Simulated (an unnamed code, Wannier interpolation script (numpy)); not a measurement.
# Strain and the Hall conductivities of MnHg

How sensitive is the Hall response of MnHg to the lattice?

Program: the unnamed code. Level of theory: PBE, plane waves, spinors with spin–orbit coupling; Wannier interpolation. Results are calculated unless marked as measured.

## 1. The structure

Symmetry: P4/mmm, No. 123, tetragonal system. The conventional cell has a = 3.288 Å, b = 3.288 Å, c = 3.313 Å, α = 90.00°, β = 90.00°, γ = 90.00°. Nearest to Mn lie 8 Hg at 2.85 Å. Nearest to Hg lie 8 Mn at 2.85 Å. Farther neighbours are not listed.

The cell is taken from the Crystallography Open Database. 

## 2. SCF on spinors, the unnamed code

Without spin–orbit coupling the anomalous Hall conductivity of a collinear magnet vanishes, so the run uses two-component states. It also sets the energy scale for the windows of the Wannier step. With the coupling on, the direction of the moments lowers the symmetry and decides which components may be finite. A path through the zone is solved too, as a test for the model.

Starting order: parallel moments, majority spin along (0.00, 0.00, 1.00).

input.yaml reads:

```yaml
crystal:
  lattice:
    - [3.288, 0.0, 0.0]
    - [0.0, 3.288, 0.0]
    - [0.0, 0.0, 3.313]
  atoms:
    - { symbol: Mn, position: [0.5, 0.5, 0.5], spin: 3.5, spin_axis: [0.0, 0.0, 1.0] }
    - { symbol: Hg, position: [0.0, 0.0, 0.0] }
kpoints:
  mp_grid: { grid: [6, 6, 6] }
  band_path:
    path:
      - [0.0, 0.0, 0.0]
      - [0.0, 0.5, 0.0]
      - [0.5, 0.5, 0.0]
      - [0.0, 0.0, 0.0]
      - [0.0, 0.0, 0.5]
      - [0.0, 0.5, 0.5]
    npoints: 15
scf:
  occupations: { method: fermi_dirac, width: 0.05 }
  n_extra_bands: 19
  max_iter: 120
hamiltonian:
  xc: pbe
  pseudopotentials: { kind: nc_fr }
magnetization:
  noncollinear: true
  spin_orbit: true
basis:
  ecutwfc: 1040.0
output:
  write_bands: true
  eigenvalues: true
checkpoint:
  write: ck
```

On the command line:

```
> dft run input.yaml --threads 2 --pin off --max-ram 5120MiB --backend cpu --events-out ev --progress --plain --runs-dir out
```

Numbers of over 12 decimals in the logs are rounded to 6 here.

What it wrote:

```text
Warning: basis.ecutwfc = 1040 eV is below the records' recommended 1306.14654 eV, and the density's cutoff is lower with it unless basis.ecutrho_ratio is high enough to keep the records' density cutoff: compare with a run at a higher cutoff
scf.n_extra_bands = 19 over 35 filled bands (N_el = 35.0): the run solves 54 bands
Engine: dft, aarch64-unknown-linux-gnu
Pseudopotentials: kind: nc_fr
[...]
k-point 0: bands = [... 31 lower, 14.4161, 14.4612, 17.0053, 17.0337, 18.1574, 18.2095, 18.2302, 20.5929, ... 15 higher]
  k-point 1: bands = [... 31 lower, 14.2529, 14.3588, 16.7669, 16.9072, 17.7087, 17.8760, 18.1572, 18.7597, ... 15 higher]
  k-point 2: bands = [... 31 lower, 13.8943, 14.2387, 14.6912, 15.7187, 16.7001, 17.2281, 17.3667, 18.0489, ... 15 higher]
  k-point 39: bands = [... 31 lower, 14.7413, 14.9731, 15.2176, 17.0501, 17.1716, 18.6517, 18.6588, 20.1254, ... 15 higher]
[key lines of the parts left out:]
SCF converged after 11 iterations
Magnetization: |M| = 3.9757 μB,  M = (+0.0000, +0.0000, +3.9757) μB
Free energy (F): -7503.406643 eV
Fermi energy:    16.705867 eV
```

It took 74 s on 2 threads of Arm Neoverse V1, shared host; peak memory 0.74 GiB.

Read from the output:

```yaml
fermi_energy: 16.71 eV
magnetization: 3.976 μB
```

The run ends ferromagnetic, in the typed pattern.

The cutoff lies under the one recommended for these potentials, to save time; total energies need not be converged at it.

## 3. The Wannier set

The dense sums are done on a tight-binding model made from this coarse mesh. The frozen window covers the Fermi energy, where the model has to be best; the outer window reaches high to give the trial orbitals states to project on.

Trial orbitals: Mn 4s, Mn 4p, Mn 3d, Hg 6s, Hg 6p and Hg 5d (36 spinor functions). The windows are counted from the Fermi energy of the run before: outer to 36.4 eV above it, frozen to 3.0 eV.

input.yaml, the sections that differ from step 2:

```yaml
kpoints:
  mp_grid: { grid: [6, 6, 6] }
checkpoint:
  read: ck
  post_process_only: true
output:
  wannier:
    kmesh: [4, 4, 4]
    projections:
      - { species: Mn, l: s, shell: 4 }
      - { species: Mn, l: p, shell: 4 }
      - { species: Mn, l: d, shell: 3 }
      - { species: Hg, l: s, shell: 6 }
      - { species: Hg, l: p, shell: 6 }
      - { species: Hg, l: d, shell: 5 }
    seedname: w
    disentanglement: { window: [6.7, 53.05], frozen_window: [6.7, 19.71] }
# crystal, scf, hamiltonian, magnetization, basis: as in step 2
```

What it wrote:

```text
[...]
Mn: the file doesn't list 4p, so it is added from the neutral free atom
Hg: the file doesn't list 6p, so it is added from the neutral free atom
[...]
Crystal: 2 atoms, lattice volume = 35.817 Å³
Basis set: ecut = 1040 eV, 2761 PW (Γ)
Bands: 54, of which v1, the nominal top of the filled ones, is band 35 counted from 1 (34 counted from 0)
Symmetry: 8 space group operations + 8 with time reversal
[...]
--- Band table (eV; the first three rows and the last of 40) ---
  k-point 0: bands = [... 31 lower, 14.4161, 14.4612, 17.0053, 17.0337, 18.1574, 18.2095, 18.2302, 20.5929, ... 15 higher]
  k-point 1: bands = [... 31 lower, 14.2529, 14.3588, 16.7669, 16.9072, 17.7087, 17.8760, 18.1572, 18.7597, ... 15 higher]
  k-point 2: bands = [... 31 lower, 13.8943, 14.2387, 14.6912, 15.7187, 16.7001, 17.2281, 17.3667, 18.0489, ... 15 higher]
  k-point 39: bands = [... 31 lower, 14.7413, 14.9731, 15.2176, 17.0501, 17.1716, 18.6517, 18.6588, 20.1254, ... 15 higher]
[key lines of the parts left out:]
Magnetization: |M| = 3.9757 μB,  M = (-0.0000, +0.0000, +3.9757) μB
Free energy (F): -7503.406643 eV
Fermi energy:    16.705867 eV
```

Elapsed: 2.7 min, on 2 threads; peak memory 1.1 GiB.

The run warns that some states missed the solver's threshold; the test on the path below shows whether that reached the model.

The run wrote the overlaps, projections and energies for the next step.

## 4. Sums over the zone

The Berry curvature peaks sharply where spin–orbit coupling splits states near the Fermi energy, so the sum is repeated on finer meshes, and a temperature smooths the occupation step.

A script picks the subspace from the projections, lowers the spread by a short descent, and takes spin and orbital operators from the orthonormalised projections. Pairs of states closer than 0.02 eV are damped in the spin and orbital sums (the key broadening serves the optics alone). Meshes are rounded to multiples of the Wannier mesh, and the results are averaged over the point group, which imposes its zeros and equalities. The tops of the windows are set anew from the energies on the Wannier mesh. The key l_leaves_out drops the listed p shells from the orbital operator. Vectors are given as (σ_yz, σ_zx, σ_xy). The axis is that of the majority spin, which the programs print as a positive magnetization (up less down electrons); the magnetic moment of electrons points against their spin, so papers that count along it give the other sign.

berry.in reads:

```
seed = w
model = projections
fermi_energy = 16.70587
temperature = 300
threads = 2
electrons = 19
moments = -0.000 0.000 3.617  0.000 -0.000 0.020
meshes = 16 16 16  36 36 36  56 56 56
reduce_mesh = true
outer_window = 6.7 52.88
frozen_window = 6.7 19.71
subspace_iterations = 15
spread_steps = 150
start = atomic
l_leaves_out = 2 5  # p shells of the metals
broadening = 0.05
plane = -0.5 -0.5 -0.0  1 0 0  0 1 0
plane_points = 61
node_window = 0.2
node_mesh = 14
tight_binding_limit = true
bands_file = bands.tsv
path = 0 0 0  0 0.5 0  0.5 0.5 0  0 0 0  0 0 0.5  0 0.5 0.5
check_window = 1.5
```

On the command line:

```
> python berry.py berry.in
```

What it wrote:

```text
Wannier interpolation of Berry-phase quantities

 bands 92, functions 36, k-points 64 (4 4 4), neighbours 6
 states in the outer window: 66 to 75; frozen: 22 to 26
 subspace: Omega_I = 25.4857 A^2 after 15 iterations; least singular value of the projections 1.17e-01; spread descent 55 steps; share on the trial orbitals 0.9876
 total spread 41.5168 A^2
   n      centre (A)                     spread (A^2)
   1    1.6434    1.6454    1.6569     1.7146
   2    1.6424    1.6441    1.6566     1.5613
   3    1.6440    1.6440    1.6560     1.7863
   4    1.6440    1.6440    1.6562     1.9187
   5    1.6448    1.6440    1.6565     1.7941
   6    1.6459    1.6440    1.6565     1.9051
[...]
sums are averaged over 16 operations of the point group (8 with time reversal)
 Fermi level of the model for 19 electrons at 300 K: 16.6522 eV (-54 meV from the typed one)

 bands on the path within 1.5 eV of the Fermi level: miss against the run's own, r.m.s. 14.5 meV, largest 89 meV (689 levels)
 model ready after 12 s

 anomalous Hall conductivity at the Fermi level (S/cm)
   mesh            T = 0: yz          zx          xy    |  T: yz          zx          xy       seconds   points summed
   16   16   16          0.0         0.0       -72.4  |         0.0         0.0       -74.2       6.0      4096
   36   36   36          0.0         0.0       -11.7  |         0.0         0.0       -26.6       6.9      4800
   56   56   56          0.0         0.0         5.1  |         0.0         0.0       -32.5      25.3     18432
 mesh 16 16 16: spin Hall z:xy x:yz y:zx      61.8     -29.4     -85.8; orbital    1075.1    1072.1    1110.8; Nernst   0.000   0.000  -0.414
 mesh 36 36 36: spin Hall z:xy x:yz y:zx      97.8     -19.4     -63.4; orbital    1092.3    1064.2    1106.6; Nernst   0.000   0.000   0.239
 mesh 56 56 56: spin Hall z:xy x:yz y:zx      88.7     -21.5     -60.4; orbital    1094.0    1066.5    1110.4; Nernst   0.000   0.000  -0.265
 without the off-diagonal position elements, mesh 36 36 36, at T:         0.0         0.0       -12.0
 largest part removed by the averaging on the shifted mesh 16 16 16 (noise of model and mesh): ahc 6, shc 71, ohc 17

 at the Fermi level, T = 300 K: states below 19.001, density of states 1.325 /eV a cell
 anomalous Nernst conductivity yz zx xy (A/(m K)):     0.000     0.000    -0.265
 plasma energies xx yy zz (eV):    5.970    5.970    5.764
 spin moment of the model (muB):    0.000    0.000    3.981
 orbital moment about the atoms (muB):   0.0000   0.0000   0.0104
 spin Hall conductivity ((hbar/e) S/cm); rows current, columns field
   x         0.0        0.0        0.0
             0.0        0.0      -21.5
             0.0       60.4        0.0
   y         0.0        0.0       21.5
             0.0        0.0        0.0
           -60.4        0.0        0.0
   z         0.0       88.7        0.0
           -88.7        0.0        0.0
             0.0        0.0        0.0
 orbital (atom-centred) Hall conductivity ((hbar/e) S/cm); rows current, columns field
   x         0.0        0.0        0.0
             0.0        0.0     1066.5
             0.0    -1110.4        0.0
   y         0.0        0.0    -1066.5
             0.0        0.0        0.0
          1110.4        0.0        0.0
   z         0.0     1094.0        0.0
         -1094.0        0.0        0.0
             0.0        0.0        0.0
[...]
curvature map on 61 x 61 points: largest |Omega| x y z (A^2)        0.0        0.0        7.0

 touching points of neighbouring bands within 0.2 eV: 21 found (5 s; the search isn't exhaustive)
    k (fractional)              lower band  E-EF (eV)  Chern number
  -0.0591  -0.2746   0.0000       19       0.159 line or unresolved
  -0.2745  -0.0584   0.0000       19       0.158 line or unresolved
   0.0832  -0.2776   0.0000       19       0.170 line or unresolved
  -0.2776   0.0832   0.0000       19       0.170 line or unresolved
   0.1616   0.2966   0.0000       19       0.171 line or unresolved
   0.2966   0.1616   0.0000       19       0.171 line or unresolved
  -0.2719   0.0146   0.0000       19       0.145 line or unresolved
   0.0139  -0.2719   0.0000       19       0.145 line or unresolved
  -0.2717   0.0032   0.0000       19       0.144 line or unresolved
   0.0032  -0.2717   0.0000       19       0.144 line or unresolved
   0.2778  -0.0851   0.0000       19       0.171 line or unresolved
  -0.0851   0.2779   0.0000       19       0.171 line or unresolved
   0.0000   0.0000  -0.2628       19       0.135       -1
   0.3042  -0.1808   0.0000       19       0.142 line or unresolved
  -0.1808   0.3042   0.0000       19       0.142 line or unresolved
   0.2720   0.0191   0.0000       19       0.146 line or unresolved
   0.0190   0.2720   0.0000       19       0.146 line or unresolved
   0.2035  -0.3150   0.0000       19       0.081 line or unresolved
  -0.3150   0.2035   0.0000       19       0.081 line or unresolved
  -0.0776   0.2768   0.0000       19       0.167 line or unresolved
   0.2768  -0.0776   0.0000       19       0.167 line or unresolved

 done after 63 s
```

Elapsed: 64 s, on 2 threads; peak memory 0.32 GiB; 1.8 min of CPU time.

Counting electrons on the dense mesh moves the Fermi energy by -54 meV from the typed one; the mesh and smearing of the self-consistent run and the miss of the model all enter. All sums of the script use the moved value.

The model follows the run's bands within 1.5 eV of the Fermi energy to 14 meV r.m.s. and 89 meV at worst, inside the 50 and 400 meV that were set as limits.

On the meshes from coarse to fine the Hall conductivity along the spin axis at 300 K reads -74, -27 and -33 S/cm. The last step changes it by about 18 %, so the sum is not converged.

On the meshes from coarse to fine the spin Hall component z:xy at 300 K reads 62, 98 and 89 (hbar/e) S/cm. The last step changes it by about 10 %, so the sum is not converged.

T = 300 K, mesh [56, 56, 56]. Table of anomalous Hall conductivity, xy by shift of the Fermi energy, zero at the neutral filling:

```csv
shift of the Fermi energy (eV),"anomalous Hall conductivity, xy (S/cm)"
-1.50,-126
-1.40,-140
-1.35,-158
-1.25,-168
-1.20,-159
-1.10,-228
-1.00,-304
-0.95,-322
-0.85,-389
-0.75,-414
-0.70,-412
-0.60,-292
-0.55,-296
-0.45,-282
-0.35,-224
-0.30,-188
-0.20,-119
-0.10,-69.4
-0.05,-54.4
0.00,-32.5
0.05,-20.3
0.10,-5
0.20,-23.2
0.30,-82.8
0.35,-118
0.45,-264
0.55,-309
0.60,-340
0.70,-221
0.75,57.5
0.85,437
0.95,279
1.00,135
1.10,160
1.20,-36.9
1.25,-189
1.35,167
1.40,557
1.50,346
```

T = 300 K, mesh [56, 56, 56]. The spin Hall conductivity, z:xy by shift of the Fermi energy, zero at the neutral filling:

shift of the Fermi energy (eV), spin Hall conductivity, z:xy ((hbar/e) S/cm) and a bar from the least value:
```
    -1.50        272 ##############################
    -1.40        226 ############################
    -1.30        188 ##########################
    -1.20        185 #########################
    -1.10        169 #########################
    -1.00        149 ########################
    -0.90        130 #######################
    -0.80        162 ########################
    -0.65        170 #########################
    -0.55        146 #######################
    -0.45        148 #######################
    -0.35        136 #######################
    -0.25        120 ######################
    -0.15        107 #####################
    -0.05         94 #####################
     0.00         89 ####################
     0.05         78 ####################
     0.15         54 ###################
     0.25        -20 ###############
     0.35        -58 #############
     0.45       -155 ########
     0.55       -252 ###
     0.65       -300 
     0.80       -168 #######
     0.90       -168 #######
     1.00       -153 ########
     1.10        -91 ###########
     1.20          6 ################
     1.30         20 #################
     1.40       -102 ##########
     1.50        -29 ##############
```

## 5. SCF on spinors, the unnamed code

The cell is changed (axial strain +0.040, counted from the unstrained cell), and the chain is run anew.

Starting order: parallel moments, majority spin along (0.00, 0.00, 1.00).

The cell differs from the one that the last finished run ended in (a 3.288 → 3.224 Å, b 3.288 → 3.224 Å, c 3.313 → 3.446 Å).

input.yaml, the sections that differ from step 3:

```yaml
crystal:
  lattice:
    - [3.22414926, 0.0, 0.0]
    - [0.0, 3.22414926, 0.0]
    - [0.0, 0.0, 3.44552]
  atoms:
    - { symbol: Mn, position: [0.5, 0.5, 0.5], spin: 3.5, spin_axis: [0.0, 0.0, 1.0] }
    - { symbol: Hg, position: [0.0, 0.0, 0.0] }
kpoints:
  mp_grid: { grid: [7, 7, 6] }
  band_path:
    path:
      - [0.0, 0.0, 0.0]
      - [0.0, 0.5, 0.0]
      - [0.5, 0.5, 0.0]
      - [0.0, 0.0, 0.0]
      - [0.0, 0.0, 0.5]
      - [0.0, 0.5, 0.5]
    npoints: 15
output:
  write_bands: true
  eigenvalues: true
checkpoint:
  write: ck
# scf, hamiltonian, magnetization, basis: as in step 3
```

On the command line:

```
> dft run input.yaml --threads 2 --pin off --max-ram 5120MiB --backend cpu --events-out ev --progress --plain --runs-dir out
```

What it wrote:

```text
[...]
Crystal: 2 atoms, lattice volume = 35.817 Å³
Basis set: ecut = 1040 eV, 2671 PW (Γ)
Bands: 54, of which v1, the nominal top of the filled ones, is band 35 counted from 1 (34 counted from 0)
Symmetry: 8 space group operations + 8 with time reversal
[...]
k-points: 40 of 294 (time reversal used)
[...]
k-point 0: bands = [... 31 lower, 14.4658, 14.5113, 16.9454, 17.1035, 18.1448, 18.2199, 18.2795, 19.9946, ... 15 higher]
  k-point 1: bands = [... 31 lower, 14.3213, 14.4176, 16.5973, 16.8453, 17.6662, 17.9152, 18.0523, 18.2345, ... 15 higher]
  k-point 2: bands = [... 31 lower, 14.0002, 14.2668, 14.3215, 15.2647, 16.6426, 17.3262, 17.4651, 18.1460, ... 15 higher]
  k-point 39: bands = [... 31 lower, 14.4989, 14.9622, 15.2267, 17.0996, 17.8482, 18.5468, 18.5928, 19.2593, ... 15 higher]
[key lines of the parts left out:]
SCF converged after 12 iterations
Magnetization: |M| = 3.9272 μB,  M = (+0.0000, +0.0000, +3.9272) μB
Free energy (F): -7503.413406 eV
Fermi energy:    16.629767 eV
```

It took 74 s on 2 threads; peak memory 0.75 GiB.

This step gave:

- Fermi energy: 16.63 eV
- magnetization: 3.927 μB

The run ends ferromagnetic, in the typed pattern.

## 6. Wannier functions

The Wannier step is made anew for this run.

Trial orbitals: Mn 4s, Mn 4p, Mn 3d, Hg 6s, Hg 6p and Hg 5d (36 spinor functions). The windows are counted from the Fermi energy of the run before: outer to 36.4 eV above it, frozen to 3.0 eV.

input.yaml, the sections that differ from step 5:

```yaml
kpoints:
  mp_grid: { grid: [7, 7, 6] }
checkpoint:
  read: ck
  post_process_only: true
output:
  wannier:
    kmesh: [4, 4, 4]
    projections:
      - { species: Mn, l: s, shell: 4 }
      - { species: Mn, l: p, shell: 4 }
      - { species: Mn, l: d, shell: 3 }
      - { species: Hg, l: s, shell: 6 }
      - { species: Hg, l: p, shell: 6 }
      - { species: Hg, l: d, shell: 5 }
    seedname: w
    disentanglement: { window: [6.7, 52.98], frozen_window: [6.7, 19.63] }
# crystal, scf, hamiltonian, magnetization, basis: as in step 5
```

What it wrote:

```text
[...]
Mn: the file doesn't list 4p, so it is added from the neutral free atom
Hg: the file doesn't list 6p, so it is added from the neutral free atom
[...]
Crystal: 2 atoms, lattice volume = 35.817 Å³
Basis set: ecut = 1040 eV, 2671 PW (Γ)
Bands: 54, of which v1, the nominal top of the filled ones, is band 35 counted from 1 (34 counted from 0)
Symmetry: 8 space group operations + 8 with time reversal
[...]
--- Band table (eV; the first three rows and the last of 40) ---
  k-point 0: bands = [... 31 lower, 14.4658, 14.5113, 16.9454, 17.1035, 18.1448, 18.2199, 18.2795, 19.9946, ... 15 higher]
  k-point 1: bands = [... 31 lower, 14.3213, 14.4176, 16.5973, 16.8453, 17.6662, 17.9152, 18.0523, 18.2345, ... 15 higher]
  k-point 2: bands = [... 31 lower, 14.0002, 14.2668, 14.3215, 15.2647, 16.6426, 17.3262, 17.4651, 18.1460, ... 15 higher]
  k-point 39: bands = [... 31 lower, 14.4989, 14.9622, 15.2267, 17.0996, 17.8482, 18.5468, 18.5928, 19.2593, ... 15 higher]
[key lines of the parts left out:]
Magnetization: |M| = 3.9272 μB,  M = (+0.0000, -0.0000, +3.9272) μB
Free energy (F): -7503.413406 eV
Fermi energy:    16.629767 eV
```

Elapsed: 2.7 min, on 2 threads; peak memory 1.1 GiB.

The run warns that some states missed the solver's threshold; the test on the path below shows whether that reached the model.

The run wrote the overlaps, projections and energies for the next step.

(Part 1 of 2 ends here.)

[Logs and program files are shortened in this print: banners, set-up blocks, solver, clock and traceback lines can be left out without a mark of their own.]

[Logs are printed without paths, hosts, clocks, repeated set-up lines and the standing remarks that a program may print on its own settings, such as how far it seeks lower states.]

[Hosts, paths, dates, database ids (printed as entryN), source tags and the programs' standing remarks are cut or masked in the printed files.]

[Where a cell is said to come from a database of computed structures, the database is the Materials Project.]

[Lattice constants of own cells that a recipe calls measured were typed without a cited source.]
